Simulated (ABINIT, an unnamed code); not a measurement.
# TaC (Fm-3m): phonons by linear response, part 2 of 4

How does TaC (Fm-3m) vibrate, and is this structure a minimum?

ABINIT 10.8.3; DFT PBE, scalar-relativistic, plane waves, PseudoDojo norm-conserving pseudopotentials.

So far. Step 3 (Relaxation): The volume changes by +2.0 % in this run and stands +2.0 % from the first cell. Step 4 (Self-consistent run for the response): The cell stands at -0.28 GPa: the relaxation ran with a smoothed and higher cutoff, and the difference is a stress of the finite basis. The relaxed cell has a = 4.475 Å (conventional setting).

The database entry behind the starting cell differs from later determinations by our own check (0.1 to 0.3 % short, probably kX units), so it need not match the best structure at ambient conditions.

**5. Linear response at Γ**

At q = 0 one unit cell holds all displacements. The response is solved for single atoms along the cell's directions, and symmetry skips those that follow from others. The crystal is treated as a metal, which screens a static field, so no field response is asked.

The input, dfpt_gamma.abi:

```

# common to the responses
getwfk_filepath "gso_WFK"
kptopt 2
nqpt 1
qpt 0.0 0.0 0.0
asr 0
chneut 0

# displacements
rfphon 1
rfatpol 1 2
rfdir 1 1 1
tolvrs 1.0d-10
prtwf 0
prtpot 1

# basis, mesh and filling
ecut 37.0
ngkpt 10 10 10
nshiftk 1
shiftk 0.0 0.0 0.0
istwfk *1
occopt 7
tsmear 0.01
nband 15
nstep 100
diemac 1000000.0
prtebands 0
prtgsr 0

# cell and atoms
acell 3*1.0 Angstrom
rprim 
    0.0 2.237488551 2.237488551
    2.237488551 0.0 2.237488551
    2.237488551 2.237488551 0.0
ntypat 2
znucl 73 6
natom 2
typat 1 2
xred 
    0.0 0.0 0.0
    0.5 0.5 0.5
pp_dirpath "./pseudo"
pseudos "Ta.upf, C.upf"
```

On the command line:

```bash
> OMP_NUM_THREADS=1 mpirun -n 4 abinit dfpt_gamma.abi > dfpt_gamma.log
```

Numbers of over 12 decimals in the logs are rounded to 6 here.

dfpt_gamma.abo, the main output file:

```text
[banners, grids, parts of the stress and lines that vanish by symmetry left out]
- input  file    -> dfpt_gamma.abi
- output file    -> dfpt_gamma.abo
- root for input  files -> dfpt_gammai
- root for output files -> dfpt_gammao

 Symmetries : space group Fm -3 m (#225); Bravais cF (face-center cubic)
================================================================================
 Values of the parameters that define the memory need of the present run (RF).
     intxc =       0      iscf =       7    lmnmax =       8     lnmax =       8
     mgfft =      36  mpssoang =       4    mqgrid =    3001     natom =       2
  nloc_mem =       1    nspden =       1   nspinor =       1    nsppol =       1
      nsym =      48    n1xccc =    2501    ntypat =       2    occopt =       7
   xclevel =       2
-    mband =          15        mffmem =           1         mkmem =         126
-   mkqmem =         126        mk1mem =         126           mpw =        1660
      nfft =       46656          nkpt =         504
- my_mband =          15
================================================================================
================================================================================

--------------------------------------------------------------------------------
------------- Echo of variables that govern the present computation ------------
--------------------------------------------------------------------------------
-
- outvars: echo of selected default values
-   iomode0 =  0 , fftalg0 =312 , wfoptalg0 =  0
-
- outvars: echo of global parameters not present in the input file
-  max_nthreads =    1
-
 -outvars: echo values of preprocessed input variables
 [... echo left out ...]
================================================================================

 chkinp: Checking input parameters for consistency.

[...]
== DATASET  1 ==================================================================
-   mpi_nproc: 4, omp_nthreads: 1 (-1 if OMP is not activated)

--- !DatasetInfo
iteration_state: {dtset: 1, }
dimensions: {natom: 2, nkpt: 504, mband: 15, nsppol: 1, nspinor: 1, nspden: 1, mpw: 1660, }
cutoff_energies: {ecut:  37.0, pawecutdg:  -1.0, }
electrons: {nelect:   1.70000000E+01, charge:   0.00000000E+00, occopt:   7.00000000E+00, tsmear:   1.00000000E-02, }
meta: {optdriver: 1, rfphon: 1, }
...

 mkfilename: getwfk from: gso_WFK

 Real(R)+Recip(G) space primitive vectors, cartesian coordinates (Bohr,Bohr^-1):
 R(1)=  0.0000000  4.2282406  4.2282406  G(1)= -0.1182525  0.1182525  0.1182525
 R(2)=  4.2282406  0.0000000  4.2282406  G(2)=  0.1182525 -0.1182525  0.1182525
 R(3)=  4.2282406  4.2282406  0.0000000  G(3)=  0.1182525  0.1182525 -0.1182525
 Unit cell volume ucvol=  1.5118512E+02 bohr^3
 Angles (23,13,12)=  6.00000000E+01  6.00000000E+01  6.00000000E+01 degrees
 setup1 : take into account q-point for computing boxcut.

 getcut: wavevector=  0.0000  0.0000  0.0000  ngfft=  36  36  36
         ecut(hartree)=     37.000   => boxcut(ratio)=   2.19868

--- Pseudopotential description ------------------------------------------------
- pspini: atom type   1  psp file is ./pseudo/Ta.upf

- pspini: atom type   2  psp file is ./pseudo/C.upf

   4.41993434E+02                                ecore*ucvol(ha*bohr**3)
--------------------------------------------------------------------------------

 ==>  initialize data related to q vector <==

 The list of irreducible perturbations for this q vector is:
    1)    idir= 1    ipert=   1
    2)    idir= 1    ipert=   2

[...]
The perturbation idir=   2  ipert=   1 is
 symmetric of a previously calculated perturbation.
 So, its SCF calculation is not needed.

 The perturbation idir=   3  ipert=   1 is
 symmetric of a previously calculated perturbation.
 So, its SCF calculation is not needed.

 The perturbation idir=   2  ipert=   2 is
 symmetric of a previously calculated perturbation.
 So, its SCF calculation is not needed.

 The perturbation idir=   3  ipert=   2 is
 symmetric of a previously calculated perturbation.
 So, its SCF calculation is not needed.

--------------------------------------------------------------------------------
 Perturbation wavevector (in red.coord.)   0.000000  0.000000  0.000000
 Perturbation : displacement of atom   1   along direction   1
 Found     4 symmetries that leave the perturbation invariant.

[...]
dfpt_looppert : total number of electrons, from k and k+q
  fully or partially occupied states are    1.700000E+01 and    1.700000E+01.
 Initialisation of the first-order wave-functions :
  ireadwf=   0

--- !BeginCycle
iteration_state: {dtset: 1, }
solver: {iscf: 7, nstep: 100, nline: 4, wfoptalg: 0, }
tolerances: {tolvrs: 1.00E-10, }
...

     iter   2DEtotal(Ha)        deltaE(Ha) residm    vres2
-ETOT  1   4.784019     -1.508E+03 3.796E+00 4.250E+02
 ETOT  2   4.469647     -3.144E-01 5.640E-01 8.958E+00
 ETOT  3   4.466413     -3.233E-03 5.206E-02 9.182E-02
 ETOT  4   4.466393     -1.983E-05 1.069E-02 1.560E-03
 ETOT  5   4.466393     -3.618E-07 9.915E-04 6.908E-05
[...]
At SCF step    9       vres2   =  3.83E-12 < tolvrs=  1.00E-10 =>converged.
[...]
Mean square residual over all n,k,spin=   72.553E-11; max=  80.955E-08

 Thirteen components of 2nd-order total energy (hartree) are
 1,2,3: 0th-order hamiltonian combined with 1st-order wavefunctions
     kin0=   8.30762718E+02 eigvalue=   8.12382936E+01  local=  -5.33887794E+02
 4,5,6: 1st-order hamiltonian combined with 1st and 0th-order wfs
 loc psp =  -2.08061692E+03  Hartree=   4.64014637E+02     xc=  -9.93782915E+01
 note that "loc psp" includes a xc core correction that could be resolved
 7,8,9: eventually, occupation + non-local contributions
    edocc=   3.22478202E+02     enl0=   4.43027731E+02   enl1=  -9.35894068E+02
 1-9 gives the relaxation energy (to be shifted if some occ is /=2.0)
   erelax=  -1.50825550E+03
 10,11,12 Non-relaxation  contributions : frozen-wavefunctions and Ewald
 fr.local=   9.51591667E+02 fr.nonlo=   4.69376859E+02  Ewald=   5.15148292E+01
 13,14 Frozen wf xc core corrections (1) and (2)
 frxc 1  =  -1.58843940E+02  frxc 2 =   1.99082475E+02
 Resulting in :
 2DEtotal=    0.4466392838E+01 Ha. Also 2DEtotal=    0.121536740629E+03 eV
    (2DErelax=   -1.5082554965E+03 Ha. 2DEnonrelax=    1.5127218893E+03 Ha)
    (  non-var. 2DEtotal :    4.4663932137E+00 Ha)

[...]
Perturbation wavevector (in red.coord.)   0.000000  0.000000  0.000000
 Perturbation : displacement of atom   2   along direction   1
 Found     4 symmetries that leave the perturbation invariant.

--------------------------------------------------------------------------------

--------------------------------------------------------------------------------

 dfpt_looppert : total number of electrons, from k and k+q
  fully or partially occupied states are    1.700000E+01 and    1.700000E+01.
 Initialisation of the first-order wave-functions :
  ireadwf=   0

--- !BeginCycle
iteration_state: {dtset: 1, }
solver: {iscf: 7, nstep: 100, nline: 4, wfoptalg: 0, }
tolerances: {tolvrs: 1.00E-10, }
...

     iter   2DEtotal(Ha)        deltaE(Ha) residm    vres2
-ETOT  1   5.728114     -5.643E+02 3.030E+00 4.970E+03
[...]
ETOT  8   4.470050     -1.534E-09 5.702E-06 3.724E-09
 ETOT  9   4.470050     -4.320E-12 8.856E-07 6.108E-12

 At SCF step    9       vres2   =  6.11E-12 < tolvrs=  1.00E-10 =>converged.
[...]
Mean square residual over all n,k,spin=   40.919E-11; max=  88.564E-08

 Thirteen components of 2nd-order total energy (hartree) are
 1,2,3: 0th-order hamiltonian combined with 1st-order wavefunctions
     kin0=   5.80238642E+02 eigvalue=  -4.15300858E+01  local=  -1.93258796E+02
 4,5,6: 1st-order hamiltonian combined with 1st and 0th-order wfs
 loc psp =  -2.38685446E+02  Hartree=   5.75522039E+01     xc=  -1.88093659E+01
 note that "loc psp" includes a xc core correction that could be resolved
 7,8,9: eventually, occupation + non-local contributions
    edocc=   1.80937746E+01     enl0=   1.63285886E+02   enl1=  -8.92459070E+02
 1-9 gives the relaxation energy (to be shifted if some occ is /=2.0)
   erelax=  -5.65572258E+02
 10,11,12 Non-relaxation  contributions : frozen-wavefunctions and Ewald
 fr.local=   6.94581758E+01 fr.nonlo=   4.51886021E+02  Ewald=   5.15148292E+01
 13,14 Frozen wf xc core corrections (1) and (2)
 frxc 1  =  -1.78966665E+01  frxc 2 =   1.50799483E+01
 Resulting in :
 2DEtotal=    0.4470049623E+01 Ha. Also 2DEtotal=    0.121636246827E+03 eV
    (2DErelax=   -5.6557225792E+02 Ha. 2DEnonrelax=    5.7004230754E+02 Ha)
    (  non-var. 2DEtotal :    4.4700494606E+00 Ha)

[...]
---- first-order wavefunction calculations are completed ----

 ==> Compute Derivative Database <==

 [... matrices left out ...]
  Phonon wavevector (reduced coordinates) :  0.00000  0.00000  0.00000
 Phonon energies in Hartree :
  -1.362240E-05 -1.362240E-05 -1.362239E-05  2.467533E-03  2.467533E-03
   2.467533E-03
 Phonon frequencies in cm-1    :
- -2.989770E+00 -2.989770E+00 -2.989770E+00  5.415610E+02  5.415610E+02
-  5.415610E+02

== END DATASET(S) ==============================================================
================================================================================

 -outvars: echo values of variables after computation
            acell      1.8897261259E+00  1.8897261259E+00  1.8897261259E+00 Bohr
           etotal      4.4700496229E+00
            fcart      0.0000000000E+00  0.0000000000E+00  0.0000000000E+00
           strten      0.0000000000E+00  0.0000000000E+00  0.0000000000E+00
================================================================================
```

Read from the output:

| Property | Result |
| --- | --- |
| largest acoustic frequency at the zone centre before the sum rule | -2.99 cm⁻¹ |
| highest optical zone-centre mode (no LO-TO term) | 541.6 cm⁻¹ |
| lowest optical zone-centre mode | 541.6 cm⁻¹ |

The acoustic modes at Γ come out as far as 3.0 cm⁻¹ from zero, where they should vanish, a small numerical error.

**6. Linear response on the mesh**

Linear response treats each wavevector of the 2×2×2 mesh in the unit cell; the first-order potentials are kept for the electron-phonon matrix elements.

The input, dfpt_q.abi:

```
ndtset 2

# wavevectors
qpt1 0.5 0.0 0.0
qpt2 0.5 0.5 0.0

# displacements
getwfk_filepath "gso_WFK"
getwfq_filepath "gso_WFK"
kptopt 3
nqpt 1
rfphon 1
rfatpol 1 2
rfdir 1 1 1
tolvrs 1.0d-10
prtwf 0
prtpot 1

# basis, mesh and filling
ecut 37.0
ngkpt 10 10 10
nshiftk 1
shiftk 0.0 0.0 0.0
istwfk *1
occopt 7
tsmear 0.01
nband 15
nstep 100
diemac 1000000.0
prtebands 0
prtgsr 0

# cell and atoms
acell 3*1.0 Angstrom
rprim 
    0.0 2.237488551 2.237488551
    2.237488551 0.0 2.237488551
    2.237488551 2.237488551 0.0
ntypat 2
znucl 73 6
natom 2
typat 1 2
xred 
    0.0 0.0 0.0
    0.5 0.5 0.5
pp_dirpath "./pseudo"
pseudos "Ta.upf, C.upf"
```

On the command line:

```bash
> OMP_NUM_THREADS=1 mpirun -n 4 abinit dfpt_q.abi > dfpt_q.log
```

dfpt_q.abo, the main output file:

```text
[banners, grids, parts of the stress and lines that vanish by symmetry left out]
- input  file    -> dfpt_q.abi
- output file    -> dfpt_q.abo
- root for input  files -> dfpt_qi
[...]
DATASET    1 : space group Fm -3 m (#225); Bravais cF (face-center cubic)
[...]
nfft =       46656          nkpt =        1000
[...]
DATASET    2 : space group Fm -3 m (#225); Bravais cF (face-center cubic)
[...]
nfft =       46656          nkpt =        1000
[...]
== DATASET  1 ==================================================================
[...]
cutoff_energies: {ecut:  37.0, pawecutdg:  -1.0, }
[...]
Perturbation : displacement of atom   1   along direction   1
[...]
-ETOT  1   6.674126     -1.818E+03 3.894E+00 3.512E+04
 ETOT  2   5.447991     -1.226E+00 8.315E-01 1.718E+04
 ETOT  3   3.073155     -2.375E+00 1.738E-02 5.287E+02
 ETOT  4   3.000385     -7.277E-02 2.866E-04 1.806E+00
 ETOT  5   3.000162     -2.232E-04 3.500E-05 6.208E-03
[...]
At SCF step   11       vres2   =  4.59E-11 < tolvrs=  1.00E-10 =>converged.
[...]
Perturbation : displacement of atom   1   along direction   2
[...]
-ETOT  1   1.963606     -1.534E+03 3.882E+00 5.502E+02
[...]
At SCF step    8       vres2   =  5.69E-11 < tolvrs=  1.00E-10 =>converged.
[...]
Perturbation : displacement of atom   2   along direction   1
[...]
-ETOT  1   12.511583470635     -5.871E+02 2.764E+00 5.636E+04
[...]
At SCF step   12       vres2   =  1.88E-13 < tolvrs=  1.00E-10 =>converged.
[...]
Perturbation : displacement of atom   2   along direction   2
[...]
-ETOT  1   7.642248     -5.646E+02 3.209E+00 6.293E+03
[...]
At SCF step    9       vres2   =  5.78E-12 < tolvrs=  1.00E-10 =>converged.
[...]
Phonon wavevector (reduced coordinates) :  0.50000  0.00000  0.00000
 Phonon energies in Hartree :
[...]
Phonon frequencies in cm-1    :
-  8.201429E+01  8.201429E+01  1.225441E+02  6.139361E+02  6.139361E+02
-  6.661532E+02
[...]
== DATASET  2 ==================================================================
[...]
cutoff_energies: {ecut:  37.0, pawecutdg:  -1.0, }
[...]
Perturbation : displacement of atom   1   along direction   1
[...]
-ETOT  1   9.001646     -1.714E+03 3.906E+00 1.264E+04
[...]
At SCF step   10       vres2   =  1.68E-11 < tolvrs=  1.00E-10 =>converged.
[...]
Perturbation : displacement of atom   2   along direction   1
[...]
-ETOT  1   8.366388     -5.816E+02 2.958E+00 2.017E+04
[...]
ETOT  9   5.706289     -8.072E-12 1.608E-07 2.017E-08
 ETOT 10   5.706289     -3.297E-12 3.542E-08 4.803E-11
 At SCF step   10       vres2   =  4.80E-11 < tolvrs=  1.00E-10 =>converged.
[...]
Phonon wavevector (reduced coordinates) :  0.50000  0.50000  0.00000
 Phonon energies in Hartree :
[...]
Phonon frequencies in cm-1    :
-  1.491047E+02  1.491047E+02  1.740048E+02  5.774666E+02  5.774666E+02
-  6.130643E+02
[...]
strten1     0.0000000000E+00  0.0000000000E+00  0.0000000000E+00
           strten2     0.0000000000E+00  0.0000000000E+00  0.0000000000E+00
================================================================================
```

Read from the output:

| Quantity | Value |
| --- | --- |
| lowest mode on the q mesh (acoustic ones at the zone centre apart) | 82.01 cm⁻¹ |

Frequencies (cm⁻¹) before the sum rule at the irreducible wavevectors but Γ, which is solved apart; negative means imaginary. Frequencies by wavevector:

```
q (fractions)  star  mode 1  mode 2  mode 3  mode 4  mode 5  mode 6
      0.5 0 0     4   82.01   82.01   122.5   613.9   613.9   666.1
    0.5 0.5 0     3   149.1   149.1     174   577.5   577.5   613.1
```

(Continued in part 3 of 4.)

[Host names and launcher messages were left out of these logs when they were recorded.]

[Logs are printed without paths, hosts, clocks, repeated set-up lines and the standing remarks that a program may print on its own settings, such as how far it seeks lower states.]

[Hosts, paths, dates, database ids (printed as entryN), source tags and the programs' standing remarks are cut or masked in the printed files.]
